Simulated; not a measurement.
# Optical spectrum of PtS2 (model structure), level by level

How far do the settings move the optical read-outs of PtS2 (model structure)? The cell was made here by substitution or stacking, whether or not such a phase is known.

Main program and level: unnamed code; DFT, PBE, plane-wave PAW, default files, scalar-relativistic, independent-particle optical response without local fields.

### 1. Set-up

The cell holds 3 atoms: 1 Pt and 2 S. Its edges and angles: a = 3.457 Å, b = 3.457 Å, c = 28.499 Å, α = 90.0°, β = 90.0°, γ = 120.0°. All Se replaced by S in a single layer of PtSe2. Vacuum lies along c. The height across the vacuum is the one that the program set for its solve, not the one typed.

### 2. Relaxation

The structure was built or cut out here, so it is relaxed before any spectrum is computed.

This step: DFT, PBE, plane-wave PAW, default files, scalar-relativistic, relaxation.

File input.yaml:

```yaml
crystal:
  lattice:
    - [3.45658511, 0.0, 0.0]
    - [-1.72829255, 2.99349051, 0.0]
    - [0.0, 0.0, 18.531]
  atoms:
    - { symbol: Pt, position: [0.33333333, 0.66666667, 0.5] }
    - { symbol: S, position: [0.0, 0.0, 0.5633871] }
    - { symbol: S, position: [0.66666667, 0.33333333, 0.4366129] }
  periodic: [true, true, false]
kpoints:
  mp_grid: { grid: [9, 9, 1] }
scf:
  occupations: { method: fermi_dirac, width: 0.05 }
hamiltonian:
  xc: pbe
  pseudopotentials: { kind: paw }
output:
  forces: true
  stress: true
relax:
  f_tol: 0.02
  max_steps: 50
  cell: {}
```

The run is started by

```console
$ dft run input.yaml --threads 4 --pin off --max-ram 8192MiB --backend cpu --events-out ev --progress --plain --runs-dir out
```

Numbers of over 12 decimals in the logs are rounded to 6 here.

What it wrote:

```text
[...]
F+E_penalty+E_count = -14328.25272208 eV   max|allowed force component| = 1.686e-3 eV/Å   (the final SCF, on the basis selected at the relaxed cell)
  cell:  # Å, volume = 315.4607 Å³
    - [3.575167, -2.9857842277705816e-9, 0]
    - [-1.787583, 3.096185, 0]
    - [0, 0, 28.4985054004]
  atoms:
    - { symbol: Pt, position: [0.333333, 0.666667, 0.325122] }
    - { symbol: S, position: [1.3254868583408437e-18, 6.627434291704201e-19, 0.368221] }
    - { symbol: S, position: [0.666667, 0.333333, 0.282024] }
[key lines of the parts left out:]
SCF converged after 7 iterations
Free energy (F): -14328.252722 eV
Fermi energy:    -5.465817 eV
P = ½ c Tr σ = 0.0090 N/m
```

It took 4 s on 4 threads of Intel Xeon Platinum 8559C (Emerald Rapids), shared host; peak memory 0.63 GiB; 14 s of CPU time.

With the open boundary the program solves in a cell lengthened to 28.5 Å along the normal; volumes below are of that cell.

Step by step:

| step | energy less that of the first step (eV) | largest force component (eV/Å) | volume (Å³) |
| --- | --- | --- | --- |
| 1 | 0.0000 | 1.8078 | 294.88 |
| 2 | -0.2951 | 0.0897 | 310.74 |
| 3 | -0.3000 | 0.0108 | 315.34 |
| 4 | -0.3000 | 0.0021 | 315.46 |
| 5* | -0.3007 | 0.0017 | 315.46 |

Relaxation steps marked * repeat the geometry before them on a plane-wave basis chosen anew for their cell, so energy and pressure can jump there.

The run keeps the 12 symmetry operations that it works with, so distortions that break them were not tested.

| cell as run | before | after | change |
| --- | --- | --- | --- |
| a (Å) | 3.457 | 3.575 | +3.4 % |
| b (Å) | 3.457 | 3.575 | +3.4 % |

The atoms that moved most (Å, along periodic axes as changes of fractional coordinates times the final cell, across vacuum about the mean position):

| atom | dx | dy | dz | length |
| --- | --- | --- | --- | --- |
| S2 | 0.000 | 0.000 | 0.054 | 0.054 |
| S3 | 0.000 | 0.000 | -0.054 | 0.054 |

The relaxed structure:

```cif
data_structure
_symmetry_space_group_name_H-M 'P 1'
_symmetry_Int_Tables_number 1
_cell_length_a 3.5752
_cell_length_b 3.5752
_cell_length_c 28.4985
_cell_angle_alpha 90.000
_cell_angle_beta 90.000
_cell_angle_gamma 120.000
_cell_volume 315.46
loop_
_atom_site_label
_atom_site_type_symbol
_atom_site_fract_x
_atom_site_fract_y
_atom_site_fract_z
_atom_site_occupancy
Pt1 Pt 0.33333 0.66667 0.32512 1
S2 S 0.00000 0.00000 0.36822 1
S3 S 0.66667 0.33333 0.28202 1
```

The relaxation ends with a largest force component of 0.0017 eV/Å.

### 3. Spectrum

The spectrum is a sum over vertical transitions between filled and empty bands at the fixed density, so many empty bands are needed.

This step: DFT, PBE, plane-wave PAW, default files, scalar-relativistic, independent-particle optical response without local fields.

File input.yaml:

```yaml
crystal:
  lattice:
    - [3.5751667523, -3.0e-09, 0.0]
    - [-1.7875833736, 3.0961852317, 0.0]
    - [0.0, 0.0, 17.46]
  atoms:
    - { symbol: Pt, position: [0.3333333333, 0.6666666667, 0.5] }
    - { symbol: S, position: [0.0, 0.0, 0.5703456435] }
    - { symbol: S, position: [0.6666666667, 0.3333333333, 0.4296543565] }
kpoints:
  mp_grid: { grid: [9, 9, 1] }
scf:
  occupations: { method: fixed }
hamiltonian:
  xc: pbe
  pseudopotentials: { kind: paw }
output:
  optics:
    e_range: [0, 20]
    de: 0.05
    sigma: 0.1
    nscf_kmesh: { grid: [15, 15, 1] }
    bands: { spectra_wanted_up_to: 20 }
```

What it wrote:

```text
[...]
Crystal: 3 atoms, lattice volume = 193.271 Å³
Basis set: ecut = 420 eV, 3701 PW (Γ)
Bands: 19, of which v1, the nominal top of the filled ones, is band 15 counted from 1 (14 counted from 0)
[...]
k-points: 12 of 81
[...]
SCF 1 converged in 10 iterations: F = -14328.252679 eV  dr2 = 2.33e-12
[...]
SCF converged after 10 iterations
Free energy (F): -14328.252679 eV
[...]
Fermi energy:    -1.730812 eV
[...]
(head of the table of spectra)
# eps_inf(xx yy zz) = 5.679492 5.679492 3.210132
# eps_inf_bands = all
# eps_inf_summed_bands(xx yy zz) = 5.654268 5.654268 3.184070
# eps_inf_completed(xx yy zz) = 5.679492 5.679492 3.210132
# k_sum = mesh_cells
# eps2_relative_error = 0.0012
# eps_inf_relative_error = 0.0038
# f_sum_n_eff(xx yy zz) = 21.068282 21.068282 20.918631 of n_electrons = 30.000000
# f_sum_n_eff_momentum_only(xx yy zz) = 20.813071 20.813071 20.689696
# n_bands = 75
# n_bands_set_by = photon_energy
# valid_up_to_ev = 26.036982
# evaluated_top_ev = 128.550000
# all_electron_strengths = true
# band_completion = completed
# lanczos_steps = 7
# wanted_up_to_ev = 20.000000
# change_inside_cells = 0.0013 (estimated)
```

Wall time 11 s (4 threads); peak memory 1.1 GiB; 39 s of CPU time.

This step gave:

| Property | Result |
| --- | --- |
| static polarisability along x | 6.502 Å |
| onset (0.5 % absorbance, or the direct gap if higher) | 1.919 eV |
| strongest absorbance peak | 2.102 eV |
| peak absorbance | 19.06 % |
| least direct gap on the mesh | 1.919 eV |
| bands summed | 75 |
| spectra valid up to | 26.04 eV |
| program's estimate of the k-sum error in Im epsilon | 0.12 % |
| electrons in the f-sum | 21.07 |

The absorbance of the free sheet, E ∥ x or y has structure finer than the step of the table below, so its rows give means over 0.5 eV, whole bins alone (the curve runs from 0 to 20 eV). Peaks (eV: height): 2.10: 19.1, 3.05: 15.4, 5.60: 8.82, 7.10: 18.0, 12.20: 14.4, 14.10: 9.92.

The absorbance of the free sheet, E ∥ x or y by photon energy; means over each step:

| photon energy (eV) | absorbance of the free sheet, E ∥ x or y (%) |
| --- | --- |
| 1.0 | 0 |
| 1.5 | 0.00536 |
| 2.0 | 11.1 |
| 2.5 | 14.9 |
| 3.0 | 14.0 |
| 3.5 | 10.4 |
| 4.0 | 9.94 |
| 4.5 | 7.90 |
| 5.0 | 3.95 |
| 5.5 | 6.45 |
| 6.0 | 6.16 |
| 6.5 | 12.6 |
| 7.0 | 17.0 |
| 7.5 | 12.1 |
| 8.0 | 9.87 |
| 8.5 | 6.84 |
| 9.0 | 5.28 |
| 9.5 | 5.08 |
| 10.0 | 6.71 |
| 10.5 | 7.44 |
| 11.0 | 9.42 |
| 11.5 | 11.7 |
| 12.0 | 13.2 |
| 12.5 | 12.9 |
| 13.0 | 9.68 |
| 13.5 | 9.22 |
| 14.0 | 8.65 |
| 14.5 | 6.99 |
| 15.0 | 6.68 |
| 15.5 | 5.71 |
| 16.0 | 4.75 |
| 16.5 | 4.20 |
| 17.0 | 3.61 |
| 17.5 | 3.81 |
| 18.0 | 3.20 |
| 18.5 | 3.05 |
| 19.0 | 2.50 |
| 19.5 | 2.34 |

### 4. Functional r2SCAN

Against step 3, at the same geometry, the functional and the cutoff change.

One rung up from the GGA: a meta-GGA.

This step: DFT, r2SCAN, plane-wave PAW, default files, scalar-relativistic, independent-particle optical response without local fields.

input.yaml: that of step 3 with these lines changed.

```diff
@@ -14,3 +14,3 @@
 hamiltonian:
-  xc: pbe
+  xc: r2scan
   pseudopotentials: { kind: paw }
```

Total energies of two functionals don't compare. The cutoff isn't typed and follows the default for these files.

What it wrote:

```text
[...]
Crystal: 3 atoms, lattice volume = 193.271 Å³
Basis set: ecut = 500 eV, 4995 PW (Γ), exchange–correlation on 108×108×512 points (64 copies of the dense FFT grid, shifted against one another)
Bands: 19, of which v1, the nominal top of the filled ones, is band 15 counted from 1 (14 counted from 0)
[...]
k-points: 12 of 81
[...]
SCF 1 converged in 10 iterations: F = -14349.711942 eV  dr2 = 2.76e-13
[...]
SCF converged after 10 iterations
Free energy (F): -14349.711942 eV
[...]
Fermi energy:    -2.034408 eV
[...]
(head of the table of spectra)
# eps_inf(xx yy zz) = 5.140670 5.140670 3.016184
# eps_inf_bands = all
# eps_inf_summed_bands(xx yy zz) = 5.114869 5.114869 2.989333
# eps_inf_completed(xx yy zz) = 5.140670 5.140670 3.016184
# k_sum = mesh_cells
# eps2_relative_error = 0.0012
# eps_inf_relative_error = 0.0038
# f_sum_n_eff(xx yy zz) = 21.774891 21.774891 21.570649 of n_electrons = 30.000000
# f_sum_n_eff_momentum_only(xx yy zz) = 19.604592 19.604592 19.469995
# n_bands = 73
# n_bands_set_by = photon_energy
# valid_up_to_ev = 26.468107
# evaluated_top_ev = 131.150000
# all_electron_strengths = true
# band_completion = completed
# lanczos_steps = 8
# wanted_up_to_ev = 20.000000
# change_inside_cells = 0.0010 (estimated)
```

Run time: 26 s. Hardware: 4 threads; peak memory 1.5 GiB.

This step gave:

```
static polarisability along x                         : 5.753 Å
onset (0.5 % absorbance, or the direct gap if higher) : 2.149 eV
strongest absorbance peak                             : 2.322 eV
peak absorbance                                       : 19.12 %
least direct gap on the mesh                          : 2.149 eV
bands summed                                          : 73
spectra valid up to                                   : 26.47 eV
electrons in the f-sum                                : 21.77
```

The absorbance of the free sheet has structure finer than the step of the table below, so its rows give means over 0.5 eV, whole bins alone (the curve runs from 0 to 20 eV). Peaks (eV: height): base run 2.10: 19.1, 3.05: 15.4, 5.60: 8.82, 7.10: 18.0, 12.20: 14.4, 14.10: 9.92; functional r2SCAN 2.30: 18.9, 3.30: 16.0, 4.05: 11.6, 5.90: 8.92, 7.55: 18.6, 13.10: 15.2, 14.85: 10.1.

The runs together. Table of absorbance of the free sheet by photon energy; means over each step:

| photon energy (eV) | base run (%) | functional r2SCAN (%) |
| --- | --- | --- |
| 1.0 | 0 | 0 |
| 1.5 | 0.00536 | 0 |
| 2.0 | 11.1 | 3.12 |
| 2.5 | 14.9 | 17.3 |
| 3.0 | 14.0 | 13.9 |
| 3.5 | 10.4 | 12.9 |
| 4.0 | 9.94 | 10.3 |
| 4.5 | 7.90 | 9.19 |
| 5.0 | 3.95 | 5.74 |
| 5.5 | 6.45 | 4.15 |
| 6.0 | 6.16 | 5.75 |
| 6.5 | 12.6 | 6.40 |
| 7.0 | 17.0 | 12.4 |
| 7.5 | 12.1 | 17.9 |
| 8.0 | 9.87 | 12.0 |
| 8.5 | 6.84 | 9.44 |
| 9.0 | 5.28 | 7.09 |
| 9.5 | 5.08 | 5.87 |
| 10.0 | 6.71 | 5.11 |
| 10.5 | 7.44 | 5.89 |
| 11.0 | 9.42 | 7.36 |
| 11.5 | 11.7 | 8.76 |
| 12.0 | 13.2 | 10.5 |
| 12.5 | 12.9 | 12.7 |
| 13.0 | 9.68 | 14.5 |
| 13.5 | 9.22 | 11.2 |
| 14.0 | 8.65 | 9.48 |
| 14.5 | 6.99 | 8.66 |
| 15.0 | 6.68 | 8.71 |
| 15.5 | 5.71 | 6.88 |
| 16.0 | 4.75 | 6.09 |
| 16.5 | 4.20 | 5.75 |
| 17.0 | 3.61 | 4.44 |
| 17.5 | 3.81 | 4.06 |
| 18.0 | 3.20 | 3.76 |
| 18.5 | 3.05 | 3.71 |
| 19.0 | 2.50 | 3.28 |
| 19.5 | 2.34 | 3.03 |

The static polarisability goes from 6.50 to 5.75 Å, the least direct gap goes from 1.92 to 2.15 eV, the onset goes from 1.92 to 2.15 eV and the strongest peak goes from 2.10 to 2.32 eV, at 2.4 times the base run's time.

### 5. Uniaxial strain, x -2.0 %

Deforming the cell changes overlaps and with them gaps and oscillator strengths.

This step: DFT, PBE, plane-wave PAW, default files, scalar-relativistic, independent-particle optical response without local fields.

input.yaml: that of step 4 with these lines changed.

```diff
@@ -2,4 +2,4 @@
   lattice:
-    - [3.5751667523, -3.0e-09, 0.0]
-    - [-1.7875833736, 3.0961852317, 0.0]
+    - [3.5036634172, -3.0e-09, 0.0]
+    - [-1.7518317061, 3.0961852317, 0.0]
     - [0.0, 0.0, 17.46]
@@ -14,3 +14,3 @@
 hamiltonian:
-  xc: r2scan
+  xc: pbe
   pseudopotentials: { kind: paw }
@@ -21,3 +21,3 @@
     sigma: 0.1
-    nscf_kmesh: { grid: [15, 15, 1] }
+    nscf_kmesh: { grid: [16, 16, 1] }
     bands: { spectra_wanted_up_to: 20 }
```

What it wrote:

```text
[...]
Crystal: 3 atoms, lattice volume = 189.406 Å³
Basis set: ecut = 420 eV, 3645 PW (Γ)
Bands: 19, of which v1, the nominal top of the filled ones, is band 15 counted from 1 (14 counted from 0)
[...]
k-points: 25 of 81
[...]
SCF 1 converged in 9 iterations: F = -14328.233239 eV  dr2 = 4.72e-12
[...]
SCF converged after 9 iterations
Free energy (F): -14328.233239 eV
[...]
Fermi energy:    -1.603753 eV
[...]
(head of the table of spectra)
# eps_inf(xx yy zz) = 5.419378 5.788132 3.212883
# eps_inf_bands = all
# eps_inf_summed_bands(xx yy zz) = 5.393973 5.762644 3.186409
# eps_inf_completed(xx yy zz) = 5.419378 5.788132 3.212883
# k_sum = mesh_cells
# eps2_relative_error = 0.0010
# eps_inf_relative_error = 0.0038
# f_sum_n_eff(xx yy zz) = 21.129398 21.112230 20.950744 of n_electrons = 30.000000
# f_sum_n_eff_momentum_only(xx yy zz) = 20.846458 20.839450 20.719355
# n_bands = 74
# n_bands_set_by = photon_energy
# valid_up_to_ev = 26.075163
# evaluated_top_ev = 128.550000
# all_electron_strengths = true
# band_completion = completed
# lanczos_steps = 7
# wanted_up_to_ev = 20.000000
# change_inside_cells = 0.0011 (estimated)
```

It took 33 s on 4 threads; peak memory 1.5 GiB; 2.1 min of CPU time.

This step gave:

```
static polarisability along x                         : 6.140 Å
onset (0.5 % absorbance, or the direct gap if higher) : 1.945 eV
strongest absorbance peak                             : 2.218 eV
peak absorbance                                       : 17.08 %
least direct gap on the mesh                          : 1.945 eV
bands summed                                          : 74
spectra valid up to                                   : 26.08 eV
program's estimate of the k-sum error in Im epsilon   : 0.1 %
electrons in the f-sum                                : 21.13
```

The atoms keep their fractional positions in the strained cell; they aren't relaxed.

The static polarisability goes from 6.50 to 6.14 Å, the least direct gap goes from 1.92 to 1.95 eV, the onset goes from 1.92 to 1.95 eV and the strongest peak goes from 2.10 to 2.22 eV, at 3.1 times the base run's time.

### 6. Spin-orbit coupling

Spin-orbit coupling splits p, d and f bands, most on heavy atoms, and doubles the states to solve for.

This step: DFT, PBE, plane-wave PAW, default files, with spin-orbit coupling, independent-particle optical response without local fields.

File input.yaml:

```yaml
crystal:
  lattice:
    - [3.5751667523, -3.0e-09, 0.0]
    - [-1.7875833736, 3.0961852317, 0.0]
    - [0.0, 0.0, 17.46]
  atoms:
    - { symbol: Pt, position: [0.3333333333, 0.6666666667, 0.5] }
    - { symbol: S, position: [0.0, 0.0, 0.5703456435] }
    - { symbol: S, position: [0.6666666667, 0.3333333333, 0.4296543565] }
kpoints:
  mp_grid: { grid: [9, 9, 1] }
scf:
  occupations: { method: fixed }
hamiltonian:
  xc: pbe
  pseudopotentials: { kind: paw_fr }
magnetization:
  noncollinear: true
  spin_orbit: true
output:
  optics:
    e_range: [0, 20]
    de: 0.05
    sigma: 0.1
    nscf_kmesh: { grid: [15, 15, 1] }
    bands: { spectra_wanted_up_to: 20 }
```

What it wrote:

```text
[...]
Crystal: 3 atoms, lattice volume = 193.271 Å³
Basis set: ecut = 420 eV, 3701 PW (Γ)
Bands: 38, of which v1, the nominal top of the filled ones, is band 30 counted from 1 (29 counted from 0)
[...]
k-points: 12 of 81
[...]
SCF 1 converged in 12 iterations: F = -14362.905800 eV  dr2 = 5.58e-13
[...]
SCF converged after 12 iterations
Magnetization: |M| = 0.0000 μB,  M = (+0.0000, +0.0000, +0.0000) μB
[...]
Free energy (F): -14362.905800 eV
[...]
Fermi energy:    -1.637966 eV
[...]
(head of the table of spectra)
# eps_inf(xx yy zz) = 5.548731 5.548731 3.155812
# eps_inf_bands = all
# eps_inf_summed_bands(xx yy zz) = 5.523389 5.523389 3.129579
# eps_inf_completed(xx yy zz) = 5.548731 5.548731 3.155812
# k_sum = mesh_cells
# eps2_relative_error = 0.0010
# eps_inf_relative_error = 0.0038
# f_sum_n_eff(xx yy zz) = 21.052554 21.052554 20.895156 of n_electrons = 30.000000
# f_sum_n_eff_momentum_only(xx yy zz) = 20.853047 20.853047 20.722736
# n_bands = 149
# n_bands_set_by = photon_energy
# valid_up_to_ev = 25.962143
# evaluated_top_ev = 128.450000
# all_electron_strengths = true
# band_completion = completed
# lanczos_steps = 7
# wanted_up_to_ev = 20.000000
# change_inside_cells = 0.0012 (estimated)
```

It took 1.9 min on 4 threads; peak memory 2.2 GiB; 7.2 min of CPU time.

Read-outs, printed or worked out from the files:

```
static polarisability along x                         : 6.320 Å
onset (0.5 % absorbance, or the direct gap if higher) : 1.844 eV
strongest absorbance peak                             : 2.476 eV
peak absorbance                                       : 16.20 %
least direct gap on the mesh                          : 1.844 eV
bands summed                                          : 149
spectra valid up to                                   : 25.96 eV
electrons in the f-sum                                : 21.05
```

The absorbance of the free sheet has structure finer than the step of the table below, so its rows give means over 0.5 eV, whole bins alone (the curve runs from 0 to 20 eV). Peaks (eV: height): base run 2.10: 19.1, 3.05: 15.4, 5.60: 8.82, 7.10: 18.0, 12.20: 14.4, 14.10: 9.92; spin-orbit coupling 2.50: 16.1, 5.55: 8.11, 7.00: 15.7, 7.70: 13.8, 12.30: 13.3, 13.50: 9.92, 14.10: 9.38.

The runs together. The absorbance of the free sheet by photon energy; means over each step:

| photon energy (eV) | base run (%) | spin-orbit coupling (%) |
| --- | --- | --- |
| 1.0 | 0 | 0 |
| 1.5 | 0.00536 | 0.0513 |
| 2.0 | 11.1 | 9.88 |
| 2.5 | 14.9 | 14.9 |
| 3.0 | 14.0 | 13.8 |
| 3.5 | 10.4 | 10.9 |
| 4.0 | 9.94 | 10.0 |
| 4.5 | 7.90 | 8.58 |
| 5.0 | 3.95 | 4.80 |
| 5.5 | 6.45 | 5.95 |
| 6.0 | 6.16 | 8.16 |
| 6.5 | 12.6 | 11.9 |
| 7.0 | 17.0 | 14.9 |
| 7.5 | 12.1 | 12.5 |
| 8.0 | 9.87 | 10.9 |
| 8.5 | 6.84 | 6.96 |
| 9.0 | 5.28 | 5.62 |
| 9.5 | 5.08 | 5.78 |
| 10.0 | 6.71 | 7.07 |
| 10.5 | 7.44 | 7.50 |
| 11.0 | 9.42 | 9.78 |
| 11.5 | 11.7 | 11.5 |
| 12.0 | 13.2 | 12.3 |
| 12.5 | 12.9 | 12.6 |
| 13.0 | 9.68 | 9.67 |
| 13.5 | 9.22 | 8.79 |
| 14.0 | 8.65 | 8.47 |
| 14.5 | 6.99 | 7.30 |
| 15.0 | 6.68 | 6.67 |
| 15.5 | 5.71 | 5.73 |
| 16.0 | 4.75 | 5.00 |
| 16.5 | 4.20 | 4.06 |
| 17.0 | 3.61 | 3.71 |
| 17.5 | 3.81 | 3.71 |
| 18.0 | 3.20 | 3.35 |
| 18.5 | 3.05 | 3.02 |
| 19.0 | 2.50 | 2.62 |
| 19.5 | 2.34 | 2.34 |

The static polarisability goes from 6.50 to 6.32 Å, the least direct gap goes from 1.92 to 1.84 eV, the onset goes from 1.92 to 1.84 eV and the strongest peak goes from 2.10 to 2.48 eV, at 11 times the base run's time.

(Part 1 of 2 ends here.)

[Logs are printed without paths, hosts, clocks, repeated set-up lines and the standing remarks that a program may print on its own settings, such as how far it seeks lower states.]

[Hosts, paths, dates, database ids (printed as entryN), source tags and the programs' standing remarks are cut or masked in the printed files.]
